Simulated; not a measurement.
# Angle-resolved view of monolayer H-WTe2, part 2 of 3

Wanted: the bands by layer, the work function or ionisation potential, and valence spectra of monolayer H-WTe2. Spin–orbit coupling is left out of the bands unless a step names it.

DFT, LDA, plane-wave PAW, default files, scalar-relativistic.

So far, gap on the k-mesh (eV): step 2 (the crystal that the slab is cut from) 0.948.

### 3. Relaxing the atoms

System of this step: Te2W. The cell holds 3 atoms: 2 Te and 1 W. Its edges and angles: a = 3.563 Å, b = 3.563 Å, c = 18.590 Å, α = 90.0°, β = 90.0°, γ = 120.0°. It derives from Te2W. How the cell was made: sheets cut from a layered crystal; 1 sheet. Regions: L1, 1 atom (1 Te); L2, 1 atom (1 W); L3, 1 atom (1 Te). Vacuum lies along c.

The cut or typed positions aren't at rest, and spectra shift with geometry, so the relaxation comes first. A dispersion term is on. Its parameters are those fitted for PBE, a rough choice beside LDA, which binds strongly by itself.

Input file input.yaml:

```yaml
crystal:
  lattice:
    - [3.562525516, 0.0, 0.0]
    - [-1.781262758, 3.085237598, 0.0]
    - [0.0, 0.0, 18.5904768479]
  atoms:
    - { symbol: Te, position: [0.666666667, 0.333333333, 0.596567637] }
    - { symbol: W, position: [0.333333333, 0.666666667, 0.500033039] }
    - { symbol: Te, position: [0.666666667, 0.333333333, 0.403432363] }
kpoints:
  mp_grid: { grid: [6, 6, 1] }
scf:
  occupations: { method: fermi_dirac, width: 0.02 }
  n_extra_bands: 8
hamiltonian:
  xc: lda
  pseudopotentials: { kind: paw }
  dispersion: d3bj
output:
  forces: true
  write_potential: true
  volumetric_format: []
relax:
  f_tol: 0.03
  max_steps: 45
```

Run with:

```sh
> dft run input.yaml --threads 2 --pin off --max-ram 4096MiB --backend cpu --events-out ev --progress --plain --runs-dir out
```

Numbers of over 12 decimals in the logs are rounded to 6 here.

The log of the run:

```text
Warning: the engine holds no damping parameters fitted to this dispersion correction and functional, so the run takes those fitted to pbe (hamiltonian.dispersion, under Limitations)
[...]
Crystal: 3 atoms, lattice volume = 204.332 Å³
Basis set: ecut = 420 eV, 3957 PW (Γ)
Bands: 31, of which v1, the nominal top of the filled ones, is band 23 counted from 1 (22 counted from 0)
Symmetry: 6 space group operations
[...]
k-points: 7 of 36 (time reversal used)
[...]
SCF iter   1: F=—  HF=-23785.453320 eV  |F-HF|=—  |Δ(HF+E_count)|=         —  Δρ=4.16e-3  dr2=2.62e-2  ethr=1.77e-3  ⟨swp⟩=9.7  Hψ=1125  notcnv=0
[...]
SCF iter   6: F=-23785.449903 eV  HF=-23785.449911 eV  |F-HF|=7.74e-6  |Δ(HF+E_count)|=   5.15e-6  Δρ=2.29e-5  dr2=9.30e-6  ethr=2.58e-8  ⟨swp⟩=10.7  Hψ=1638  notcnv=0
SCF 1 converged in 6 iterations: F = -23785.449903 eV  dr2 = 9.30e-6
[...]
relax step   1: F+E_penalty+E_count = -23785.44990306 eV  Δ(F+E_penalty+E_count) = +0.000e0 eV  max|allowed force component| = 5.727e-1 eV/Å  Δτ_max = 0.0000 Å  (6 SCF iters, dr2 threshold 2.25e-5 eV, accepted)
[...]
iter 1 solved again at ethr=3.48e-4 eV; its pass at ethr=3.10e-3 eV (dr2=1.60e-1 eV) is discarded
[...]
SCF iter   7: F=-23785.229553 eV  HF=-23785.229554 eV  |F-HF|=6.87e-7  |Δ(HF+E_count)|=   6.82e-6  Δρ=1.48e-5  dr2=1.28e-6  ethr=4.46e-8  ⟨swp⟩=11.6  Hψ=1676  notcnv=0
SCF 2 converged in 7 iterations: F = -23785.229553 eV  dr2 = 1.28e-6
relax step   2: F+E_penalty+E_count = -23785.22955294 eV  Δ(F+E_penalty+E_count) = +2.204e-1 eV  max|allowed force component| = 2.193e0 eV/Å  Δτ_max = 0.1558 Å  (7 SCF iters, dr2 threshold 2.05e-5 eV, rejected (line search))
SCF iter   1: F=—  HF=-23785.493917 eV  |F-HF|=—  |Δ(HF+E_count)|=         —  Δρ=5.77e-3  dr2=1.08e-1  ethr=2.11e-3  ⟨swp⟩=4.9  Hψ=634  notcnv=0
[...]
SCF iter   9: F=-23785.471433 eV  HF=-23785.471433 eV  |F-HF|=3.28e-9  |Δ(HF+E_count)|=   4.47e-8  Δρ=1.41e-6  dr2=4.57e-9  ethr=2.17e-10  ⟨swp⟩=10.9  Hψ=1406  notcnv=0
SCF 3 converged in 9 iterations: F = -23785.471433 eV  dr2 = 4.57e-9
relax step   3: F+E_penalty+E_count = -23785.47143312 eV  Δ(F+E_penalty+E_count) = -2.153e-2 eV  max|allowed force component| = 4.541e-2 eV/Å  Δτ_max = 0.0350 Å  (9 SCF iters, accepted)
SCF iter   1: F=—  HF=-23785.471603 eV  |F-HF|=—  |Δ(HF+E_count)|=         —  Δρ=1.44e-4  dr2=6.91e-5  ethr=1.51e-6  ⟨swp⟩=2.6  Hψ=419  notcnv=0  defer=23
[...]
SCF iter   5: F=-23785.471563 eV  HF=-23785.471563 eV  |F-HF|=4.11e-10  |Δ(HF+E_count)|=   3.02e-8  Δρ=1.83e-6  dr2=9.33e-9  ethr=2.17e-10  ⟨swp⟩=10.3  Hψ=1394  notcnv=0
SCF 4 converged in 5 iterations: F = -23785.471563 eV  dr2 = 9.33e-9
relax step   4: F+E_penalty+E_count = -23785.47156326 eV  Δ(F+E_penalty+E_count) = -1.301e-4 eV  max|allowed force component| = 2.949e-3 eV/Å  Δτ_max = 0.0031 Å  (5 SCF iters, accepted)
NSCF: frozen V_eff on 7 k-points
the band table was solved once a step of the walk had ended and its energy, with any forces and stress, was formed, with the checks that follow a solve (1292 applications of the Hamiltonian). They found nothing against the state; the energy, forces and stress were not computed again (output.eigenvalues in the input reference)
WARN: The output density's exchange-correlation potential varies sharply where the density is thin. Do not read a vacuum level from v_tot or v_xc, or from such a field of the output density. On a cell that repeats whose density bears no net charge and no dipole along the vacuum's axis use v_es (v_loc + v_h of the components); under efield.dipole_correction with no amplitude use v_es + v_field, which holds any externa [...]
SCF converged after 5 iterations
Free energy (F): -23785.471563 eV
[...]
Internal energy: -23785.471563 eV  (E = F + TS)
E sigma→0 (E₀):  -23785.471563 eV
Fermi energy:    1.823740 eV
[...]
--- Forces (eV/Å), atoms counted from 1 ---
  atom   1  Te     0.00000000    -0.00000000     0.00268586
  atom   2  W      0.00000000     0.00000000     0.00025831
  atom   3  Te     0.00000000     0.00000000    -0.00295205
  max |Σ_I F_I| component: 7.88e-6 eV/Å
--- Band table (eV; the first three rows and the last of 7) ---
  k-point 0: bands = [... 19 lower, -0.3665, 0.3448, 0.3448, 1.0242, 4.4618, 4.4618, 4.7993, 4.7993, ... 4 higher]
  k-point 1: bands = [... 19 lower, -0.3181, -0.1468, 0.4369, 0.8636, 3.4723, 3.7354, 4.1347, 4.8854, ... 4 higher]
  k-point 2: bands = [... 19 lower, -0.8888, -0.0816, 0.2673, 0.3816, 3.1006, 3.2757, 4.3040, 5.3766, ... 4 higher]
  k-point 6: bands = [... 19 lower, -1.8180, -1.7002, -0.3537, 1.3538, 2.2937, 3.6587, 4.2684, 5.8495, ... 4 higher]
--- Relaxed structure (4 steps of the walk, 3 accepted, 0 SCFs on fresh bases) ---
  F+E_penalty+E_count = -23785.47156326 eV   max|allowed force component| = 2.949e-3 eV/Å
  atoms:
    - { symbol: Te, position: [0.666667, 0.333333, 0.594544] }
    - { symbol: W, position: [0.333333, 0.666667, 0.500011] }
    - { symbol: Te, position: [0.666667, 0.333333, 0.405479] }
```

Run time: 6.6 s. Hardware: 2 threads of Arm Neoverse V2, shared host; peak memory 0.38 GiB; 13 s of CPU time.

Step by step:

```tsv
step	energy less that of the first step (eV)	largest force component (eV/Å)
1	0.0000	0.5727
2	0.2203	2.1926
3	-0.0215	0.0454
4	-0.0217	0.0029
```

Relaxation step 2 was tried and not accepted.

The run keeps the 6 symmetry operations that it works with, so distortions that break them were not tested.

The atoms that moved most (Å):

```tsv
atom	dx	dy	dz	length
Te3	0.000	0.000	0.038	0.038
Te1	0.000	0.000	-0.038	0.038
```

Final coordinates:

```xyz
3
Lattice="3.5625 0.0000 0.0000 -1.7813 3.0852 0.0000 0.0000 0.0000 18.5905" Properties=species:S:1:pos:R:3
Te    1.7813    1.0284   11.0529
W     0.0000    2.0568    9.2954
Te    1.7813    1.0284    7.5380
```

A gap read on the k-mesh alone can miss the band edges.

This step gave:

- free energy: -23785.4716 eV
- Fermi energy: 1.824 eV
- symmetry operations: 6
- gap on the k-mesh: 0.9399 eV
- ionisation potential, upper face: 5.080 eV
- upper vacuum level less the lowest empty level (Kohn–Sham affinity): 4.140 eV
- ionisation potential, lower face: 5.080 eV

The relaxation ends 7.2 meV an atom lower, with a largest force component of 0.0029 eV/Å.

### 4. Layer-resolved bands, DOS and potential

The main run: bands along the zone's path, the projected DOS and the planar potential.

Input file input.yaml:

```yaml
crystal:
  lattice:
    - [3.5625255157, 0.0, 0.0]
    - [-1.7812627579, 3.0852375982, 0.0]
    - [0.0, 0.0, 18.5904768479]
  atoms:
    - { symbol: Te, position: [0.6666666667, 0.3333333333, 0.5945437446] }
    - { symbol: W, position: [0.3333333333, 0.6666666667, 0.5000106298] }
    - { symbol: Te, position: [0.6666666667, 0.3333333333, 0.4054786646] }
kpoints:
  mp_grid: { grid: [12, 12, 1] }
scf:
  occupations: { method: fermi_dirac, width: 0.02 }
  n_extra_bands: 8
hamiltonian:
  xc: lda
  pseudopotentials: { kind: paw }
output:
  forces: true
  write_potential: true
  volumetric_format: []
  efg: { contact_densities: true }
  dos:
    projected: true
    de: 0.05
    e_range: [-30, 12]
    method: { smearing: { sigma: 0.12, scheme: gaussian } }
  eigenstates:
    kpoints:
      - [0.33333333, 0.33333333, 0.0]
      - [0.31666667, 0.31666667, 0.0]
      - [0.3, 0.3, 0.0]
      - [0.28333333, 0.28333333, 0.0]
      - [0.26666667, 0.26666667, 0.0]
      - [0.25, 0.25, 0.0]
      # [... 40 more points ...]
      - [0.36666667, 0.26666667, 0.0]
      - [0.35, 0.3, 0.0]
    e_range: [-8.0, 6.0]
    unfold:
      supercell_matrix: [[1, 0, 0], [0, 1, 0], [0, 0, 1]]
      layers:
        axis: 3
        edges: [0.188268, 0.427583, 0.451733, 0.548267, 0.572417, 0.811732]
```

The log of the run:

```text
Warning: the atoms were moved onto the symmetric positions of the space group found under crystal.symmetry.tolerance 1.0e-5 (fractional; no operation is sought that the atoms, as they stand in a round, miss by more than twice it, and no atom is moved by as much as it), and the run uses the moved positions. Before a round's move an operation carried an atom to 1.42e-5 Å from where it should land, the largest such dist [...]
[...]
Crystal: 3 atoms, lattice volume = 204.332 Å³
Basis set: ecut = 420 eV, 3957 PW (Γ)
Bands: 31, of which v1, the nominal top of the filled ones, is band 23 counted from 1 (22 counted from 0)
Symmetry: 12 space group operations
[...]
k-points: 19 of 144 (time reversal used)
[...]
SCF iter   1: F=—  HF=-23784.327380 eV  |F-HF|=—  |Δ(HF+E_count)|=         —  Δρ=4.13e-3  dr2=2.63e-2  ethr=1.77e-3  ⟨swp⟩=10.3  Hψ=3186  notcnv=0
[...]
SCF iter   7: F=-23784.324346 eV  HF=-23784.324346 eV  |F-HF|=1.31e-8  |Δ(HF+E_count)|=   4.45e-7  Δρ=2.62e-6  dr2=1.87e-8  ethr=2.17e-10  ⟨swp⟩=18.8  Hψ=4848  notcnv=0
SCF 1 converged in 7 iterations: F = -23784.324346 eV  dr2 = 1.87e-8
[...]
SCF converged after 7 iterations
Free energy (F): -23784.324346 eV
[...]
Internal energy: -23784.324346 eV  (E = F + TS)
E sigma→0 (E₀):  -23784.324346 eV
Fermi energy:    1.823423 eV
[...]
--- Forces (eV/Å), atoms counted from 1 ---
  atom   1  Te    -0.00000000    -0.00000000     0.12441056
  atom   2  W      0.00000000     0.00000000     0.00000000
  atom   3  Te    -0.00000000    -0.00000000    -0.12441056
  max |Σ_I F_I| component: 7.86e-17 eV/Å
[...]
atom   1  Te V_zz =   -19.413574   η = 0.0000   by run symmetry: allowed
            electrostatic potential = -8639.855123 V   contact ρ = 1462958.027159 e/Å³
  atom   2  W  V_zz =   -22.596670   η = 0.0000   by run symmetry: allowed
            electrostatic potential = -14795.396530 V   contact ρ = 8788615.280528 e/Å³
  atom   3  Te V_zz =   -19.413574   η = 0.0000   by run symmetry: allowed
            electrostatic potential = -8639.855123 V   contact ρ = 1462958.027159 e/Å³
--- Band table (eV; the first three rows and the last of 19) ---
  k-point 0: bands = [... 19 lower, -0.3669, 0.3452, 0.3452, 1.0252, 4.4614, 4.4614, 4.7982, 4.7982, ... 4 higher]
  k-point 1: bands = [... 19 lower, -0.5538, 0.2009, 0.4555, 1.0014, 4.1218, 4.2291, 4.5917, 4.5954, ... 4 higher]
  k-point 2: bands = [... 19 lower, -0.3192, -0.1466, 0.4366, 0.8643, 3.4712, 3.7353, 4.1335, 4.8851, ... 4 higher]
  k-point 18: bands = [... 19 lower, -1.8186, -1.7003, -0.3541, 1.3521, 2.2948, 3.6585, 4.2664, 5.8492, ... 4 higher]
```

Wall time 20 s (2 threads); peak memory 0.54 GiB; 40 s of CPU time.

This step gave:

| Item | Value |
| --- | --- |
| free energy | -23784.3243 eV |
| Fermi energy | 1.823 eV |
| symmetry operations | 12 |
| gap on the k-mesh | 0.9427 eV |
| share of occupied states in no projected shell | 0.0128 of the occupied states in the window |
| ionisation potential, upper face | 5.082 eV |
| upper vacuum level less the lowest empty level (Kohn–Sham affinity) | 4.139 eV |
| ionisation potential, lower face | 5.082 eV |

A(k,E), total over k along the path and E. Zero: valence-band maximum.

Values in eV⁻¹, 12 rows by 16 columns, each cell a mean:
```
0.35 0.18 0.30 0.64 1.03 1.98 3.49 2.75 1.39 0.87 0.71 1.67 1.85 2.46 0.77 0.38
1.72 1.63 1.19 1.47 2.25 2.08 0.65 1.36 2.40 1.97 1.08 0.41 0.72 0.84 1.83 1.71
0.48 1.34 1.81 1.57 0.80 0.14 0.09 0.11 0.37 1.05 1.60 1.76 1.60 1.37 1.02 0.45
0.83 0.17 0.15 0.14 0.12 0.11 0.11 0.11 0.11 0.11 0.11 0.11 0.12 0.13 0.21 0.86
0.93 0.99 0.99 1.09 1.44 1.31 1.20 1.22 1.17 0.65 0.28 0.75 1.06 1.00 0.98 0.93
0.60 0.94 1.10 1.42 1.53 1.99 2.35 2.15 2.27 2.61 2.75 2.16 1.79 1.46 0.80 0.59
0.60 0.33 0.94 1.26 1.86 2.57 2.52 2.69 1.84 1.04 1.11 1.12 1.07 1.05 0.82 0.62
2.00 2.42 1.49 1.50 1.26 0.33 0.12 0.15 0.92 1.34 0.46 0.42 0.73 1.24 2.10 2.00
1.19 1.11 1.83 1.45 0.22 0.07 0.05 0.06 0.10 0.78 1.75 1.53 0.81 0.69 0.69 1.17
1.86 1.43 0.94 0.59 0.94 0.72 0.30 0.50 0.89 0.90 0.96 0.70 0.90 0.94 1.34 1.86
0.11 0.11 0.06 0.04 0.07 0.31 0.73 0.53 0.13 0.05 0.07 0.67 0.97 0.95 0.57 0.12
0.03 0.03 0.02 0.02 0.02 0.03 0.03 0.03 0.02 0.02 0.02 0.04 0.06 0.05 0.04 0.03
```
Columns: k along the path (Å⁻¹) from 0 to 2.78; rows upwards: E (eV) from -7.23 to 3.84.

A(k,E), top over k along the path and E. Zero: valence-band maximum.

Values in eV⁻¹, 12 rows by 16 columns, each cell a mean:
```
0.05 0.03 0.07 0.16 0.27 0.57 1.04 0.81 0.38 0.23 0.16 0.38 0.44 0.62 0.19 0.05
0.30 0.29 0.22 0.27 0.53 0.57 0.19 0.38 0.61 0.43 0.21 0.06 0.10 0.08 0.30 0.30
0.04 0.10 0.22 0.31 0.19 0.04 0.02 0.03 0.09 0.23 0.27 0.18 0.08 0.06 0.04 0.03
0.04 0.02 0.02 0.03 0.03 0.02 0.02 0.02 0.02 0.02 0.02 0.02 0.02 0.02 0.02 0.04
0.09 0.11 0.13 0.18 0.29 0.23 0.19 0.20 0.20 0.11 0.05 0.18 0.26 0.17 0.12 0.09
0.15 0.26 0.33 0.36 0.30 0.33 0.36 0.34 0.43 0.54 0.57 0.46 0.39 0.38 0.21 0.15
0.16 0.09 0.22 0.26 0.34 0.39 0.35 0.39 0.30 0.17 0.20 0.22 0.22 0.26 0.23 0.17
0.61 0.67 0.37 0.35 0.22 0.05 0.02 0.02 0.14 0.29 0.11 0.09 0.15 0.27 0.57 0.61
0.31 0.29 0.47 0.32 0.04 0.01 0.01 0.01 0.02 0.16 0.46 0.42 0.20 0.17 0.17 0.31
0.48 0.36 0.21 0.13 0.22 0.17 0.07 0.12 0.21 0.20 0.21 0.20 0.29 0.29 0.37 0.48
0.03 0.03 0.01 0.01 0.02 0.07 0.17 0.13 0.03 0.01 0.02 0.17 0.26 0.25 0.15 0.03
0.01 0.01 0.01 0.00 0.00 0.01 0.01 0.01 0.00 0.00 0.01 0.01 0.02 0.01 0.01 0.01
```
Columns: k along the path (Å⁻¹) from 0 to 2.78; rows upwards: E (eV) from -7.23 to 3.84.

A(k,E), middle over k along the path and E. Zero: valence-band maximum.

Values in eV⁻¹, 12 rows by 16 columns, each cell a mean:
```
0.22 0.09 0.14 0.26 0.36 0.59 0.94 0.78 0.44 0.32 0.30 0.71 0.72 0.95 0.30 0.24
1.00 0.94 0.63 0.77 0.95 0.70 0.18 0.42 0.90 0.89 0.54 0.25 0.47 0.61 1.12 1.00
0.36 1.02 1.21 0.82 0.33 0.05 0.03 0.04 0.15 0.49 0.92 1.27 1.35 1.16 0.84 0.34
0.68 0.12 0.08 0.07 0.05 0.05 0.05 0.05 0.04 0.05 0.05 0.06 0.07 0.08 0.16 0.70
0.70 0.70 0.63 0.58 0.60 0.58 0.57 0.56 0.53 0.33 0.14 0.27 0.35 0.54 0.68 0.69
0.23 0.30 0.29 0.46 0.68 0.94 1.19 1.06 1.00 1.11 1.21 0.94 0.75 0.49 0.28 0.22
0.21 0.10 0.31 0.51 0.85 1.42 1.48 1.53 0.94 0.48 0.49 0.47 0.43 0.35 0.24 0.22
0.54 0.73 0.50 0.52 0.61 0.19 0.07 0.08 0.49 0.51 0.15 0.18 0.33 0.52 0.65 0.54
0.34 0.35 0.64 0.62 0.11 0.03 0.03 0.03 0.05 0.33 0.60 0.50 0.32 0.27 0.25 0.34
0.47 0.38 0.32 0.27 0.45 0.35 0.15 0.24 0.43 0.43 0.37 0.18 0.15 0.17 0.32 0.46
0.03 0.03 0.02 0.02 0.03 0.15 0.36 0.26 0.06 0.02 0.03 0.19 0.24 0.23 0.14 0.03
0.01 0.01 0.01 0.01 0.01 0.01 0.01 0.01 0.01 0.01 0.01 0.01 0.02 0.01 0.01 0.01
```
Columns: k along the path (Å⁻¹) from 0 to 2.78; rows upwards: E (eV) from -7.23 to 3.84.

Peaks of A(k,E) at the labelled points: for each region the eleven nearest the zero at most, each over 6 % of that point's highest, and the highest may be left out; weight and spread sum the levels within three half widths or 0.3 eV, so near peaks share levels. Peaks of the spectral function, the first 40 of 76 rows:

```tsv
point	weight on	E (eV)	A (1/eV)	weight near the peak	rms spread of levels (eV)
K	total	-4.97	3.739	2	0.118
K	total	-4.75	3.76	2	0.118
K	total	-4.05	3.356	1	0
K	total	-3.13	4.801	2	0.059
K	total	-1.71	3.247	1	0
K	total	-0.01	3.231	1	0
K	total	0.95	3.238	1	0
K	total	2.31	3.307	1	0
K	total	2.91	3.313	1	0
K	top	-4.97	1.009	0.513	0.118
K	top	-4.75	0.918	0.513	0.118
K	top	-4.05	0.883	0.263	0
K	top	-3.07	1.575	0.626	0.058
K	top	-1.71	0.837	0.258	0
K	top	-0.01	0.302	0.092	0
K	top	2.31	0.787	0.243	0
K	top	2.91	0.319	0.091	0
K	middle	-4.97	0.788	0.496	0.115
K	middle	-4.75	1.077	0.496	0.115
K	middle	-4.05	0.94	0.28	0
K	middle	-3.17	1.573	0.527	0.041
K	middle	-1.71	1.195	0.367	0
K	middle	-0.01	2.466	0.767	0
K	middle	0.95	2.744	0.853	0
K	middle	2.31	1.565	0.464	0
K	middle	2.91	2.391	0.732	0
Γ	total	-5.53	3.177	1	0
Γ	total	-1.99	6.838	3	0.127
Γ	total	-1.73	4.119	3	0.127
Γ	total	-1.01	6.571	2	0
Γ	total	-0.33	3.373	1	0
Γ	total	3.11	6.948	2	0
Γ	total	3.45	6.957	2	0
Γ	top	-5.53	0.752	0.237	0
Γ	top	-1.99	0.631	0.474	0.127
Γ	top	-1.73	1.087	0.474	0.127
Γ	top	-1.01	0.78	0.233	0
Γ	top	-0.33	0.555	0.166	0
Γ	top	3.11	2.017	0.578	0
Γ	top	3.45	2.147	0.621	0
```

The DOS has structure finer than the step of the table below, so its rows give means over 1 eV, whole bins alone (the curve runs from -14.9 to 5.55 eV). Peaks (eV: height): total -1.6: 6.69, 1.9: 5.16, 2.4: 4.31, 3.9: 3.86; Te 5p -4.7: 2.12, -3.6: 2.22, -1.6: 3.91, -0.9: 2.03; W 5d -1.6: 2.40, -0.5: 2.36, 1.9: 3.57, 2.4: 2.18; Te 5s -11.5: 1.79, -11.1: 2.80; W 6s -5.3: 0.291, 3.4: 0.390, 4.3: 0.743, 5.4: 0.373.

* holds the states left over by the projection beside any projected weight of its own. DOS against E, zero at the valence-band maximum; means over each step; values in states/eV/cell:

```tsv
E (eV)	total	Te 5p	W 5d	Te 5s	W 6s	W 6p*	Te 4d
-14	0	0	0	0	0	0	0
-13	0.309	0.0134	0.00173	0.197	0.0959	5.1e-4	1.2e-5
-12	0.916	0.0565	0.0236	0.703	0.127	0.00606	9.9e-5
-11	2.51	0.0984	0.246	2.09	0.0579	0.0161	3.0e-4
-10	0.268	0.00189	0.0440	0.222	3.6e-6	3.5e-4	1.5e-5
-9	0	0	0	0	0	0	0
-8	0	0	0	0	0	0	0
-7	0	0	0	0	0	0	0
-6	0.377	0.254	0.0488	0.0144	0.0550	0.00517	1.8e-4
-5	2.01	1.28	0.458	0.0866	0.154	0.0276	0.00121
-4	2.30	1.46	0.564	0.145	0.0908	0.0395	0.00116
-3	2.43	1.47	0.832	0.0635	0.0261	0.0392	0.00151
-2	2.75	1.48	1.15	0.0478	0.0175	0.0527	0.00168
-1	3.23	1.78	1.29	0.0582	0.0190	0.0795	0.00142
0	0.900	0.235	0.615	0.00845	0.0145	0.0258	3.9e-4
1	0.454	0.0766	0.331	0.00227	0.0300	0.0140	1.7e-4
2	3.82	1.10	2.38	0.0708	0.0936	0.168	0.00171
3	1.97	0.872	0.764	0.0612	0.0906	0.184	0.00120
4	2.60	1.04	0.795	0.0800	0.271	0.408	0.00127
5	1.42	0.141	0.0607	0.0276	0.205	0.986	2.7e-4
```

Sums over each group's atoms; a table of it gives point samples, which can step over narrow peaks. Table of DOS of the group by E, zero at the valence-band maximum; 7 of 8 lines; values in states/eV:

```tsv
E (eV)	layer 2: W 5d	layer 1: Te 5p	layer 3: Te 5p	layer 1: Te 5s	layer 3: Te 5s	layer 2: W 6s	layer 1: Te 4d
-14	0	0	0	0	0	0	0
-13	0.00105	0.00604	0.00604	0.128	0.128	0.139	3.5e-6
-12	0.0207	0.0332	0.0332	0.313	0.313	0.164	5.0e-5
-11	0.248	0.0660	0.0660	1.24	1.24	0.0805	2.1e-4
-10	1.3e-5	0	0	3.2e-5	3.2e-5	0	0
-9	0	0	0	0	0	0	0
-8	0	0	0	0	0	0	0
-7	0	0	0	0	0	0	0
-6	0.0158	0.0494	0.0494	0.00219	0.00219	0.0221	2.8e-5
-5	0.262	0.379	0.379	0.0324	0.0324	0.139	4.6e-4
-4	0.382	0.647	0.647	0.0936	0.0936	0.160	4.7e-4
-3	0.717	0.988	0.988	0.0291	0.0291	0.0156	7.5e-4
-2	0.842	0.381	0.381	0.00563	0.00563	0.00178	7.0e-4
-1	0.946	0.787	0.787	0.0152	0.0152	0.0219	6.7e-4
0	0.169	0.0180	0.0180	7.9e-5	7.9e-5	0.00289	2.8e-5
1	0.111	0.00280	0.00280	5.0e-6	5.0e-6	0.0170	1.9e-5
2	2.85	0.492	0.492	0.0189	0.0189	0.173	6.4e-4
3	0.656	0.356	0.356	0.0380	0.0380	0.0890	4.9e-4
4	1.45	0.839	0.839	0.0663	0.0663	0.0173	7.7e-4
5	0.0447	0.0602	0.0602	0.00944	0.00944	0.190	1.3e-4
```

This run's widths, added to any smearing of the DOS itself: Gaussian 0.2 eV, Lorentzian 0.2 eV plus 0.05 an eV of depth. The intensity by binding energy, zero at the valence-band maximum; values in % of the maximum within 13 eV:

```tsv
binding energy (eV)	21.2 eV	40.8 eV	250 eV	1486.7 eV	5950 eV
-1	2.50	2.38	2.31	2.50	2.46
0	23.9	24.4	16.0	21.7	19.6
1	72.6	65.6	71.3	73.1	72.2
2	61.2	57.4	54.6	59.9	57.7
3	57.2	49.6	63.7	60.3	61.6
4	41.1	33.9	55.9	47.5	51.9
5	32.0	26.2	43.7	37.0	40.7
6	7.78	6.04	12.4	9.71	11.2
7	1.84	1.60	3.47	2.62	3.21
8	1.10	1.07	3.23	2.17	2.97
9	1.11	1.27	5.49	3.32	5.01
10	3.30	4.23	21.6	12.5	19.7
11	8.24	12.0	77.3	43.0	69.7
12	-	3.83	36.7	19.5	32.9
13	-	1.30	14.2	7.51	12.9
14	-	0.504	3.84	2.11	3.49
```

Maxima picked by a test of local sharpness, so broad peaks and shoulders can be missing; peaks within 0.45 eV of a curve's cut are left out. Valence peaks, by row:

```tsv
photon energy (eV)	binding energy (eV)	height (% of the maximum within 13 eV)	main shell	its share (%)
21.2	10.73	9.648	W 5d	89.62
21.2	4.579	44.02	W 5d	60.84
21.2	3.579	55.4	W 5d	64.18
21.2	2.579	69.63	W 5d	73.84
21.2	1.529	97.83	W 5d	70.42
21.2	0.5787	100	W 5d	84.81
40.8	10.78	12.89	W 5d	77.94
40.8	4.579	36.62	W 5d	80.44
40.8	3.579	47.46	W 5d	82.41
40.8	2.579	64.03	W 5d	88.32
40.8	1.529	87.71	W 5d	86.39
40.8	0.5287	100	W 5d	94.15
250	10.98	77.63	Te 5s	91.66
250	4.579	55.4	Te 5p	69.49
250	3.629	69.37	Te 5p	64.51
250	2.829	67.12	Te 5p	65.33
250	1.529	100	Te 5p	64.56
250	0.7287	74.84	Te 5p	54.03
1487	10.93	43.39	Te 5s	79.62
1487	4.579	48.81	Te 5p	49.01
1487	3.629	61.64	W 5d	46.97
1487	2.579	69.3	W 5d	61.18
1487	1.529	100	W 5d	56.81
1487	0.5787	92.57	W 5d	75.54
5950	10.93	70.1	Te 5s	88.26
5950	4.629	51.91	Te 5p	55.35
5950	3.629	65.87	Te 5p	50.9
5950	2.679	67.85	W 5d	49.97
5950	1.529	100	Te 5p	48.37
5950	0.5787	85.2	W 5d	67.01
```

[end of part 2 of 3]

[Logs are printed without paths, hosts, clocks, repeated set-up lines and the standing remarks that a program may print on its own settings, such as how far it seeks lower states.]

[Hosts, paths, dates, database ids (printed as entryN), source tags and the programs' standing remarks are cut or masked in the printed files.]

[Maps of the electrostatic potential energy from the program leave out the sawtooth potential of an applied field or a dipole correction, so their vacuum need not be flat; work functions include it.]
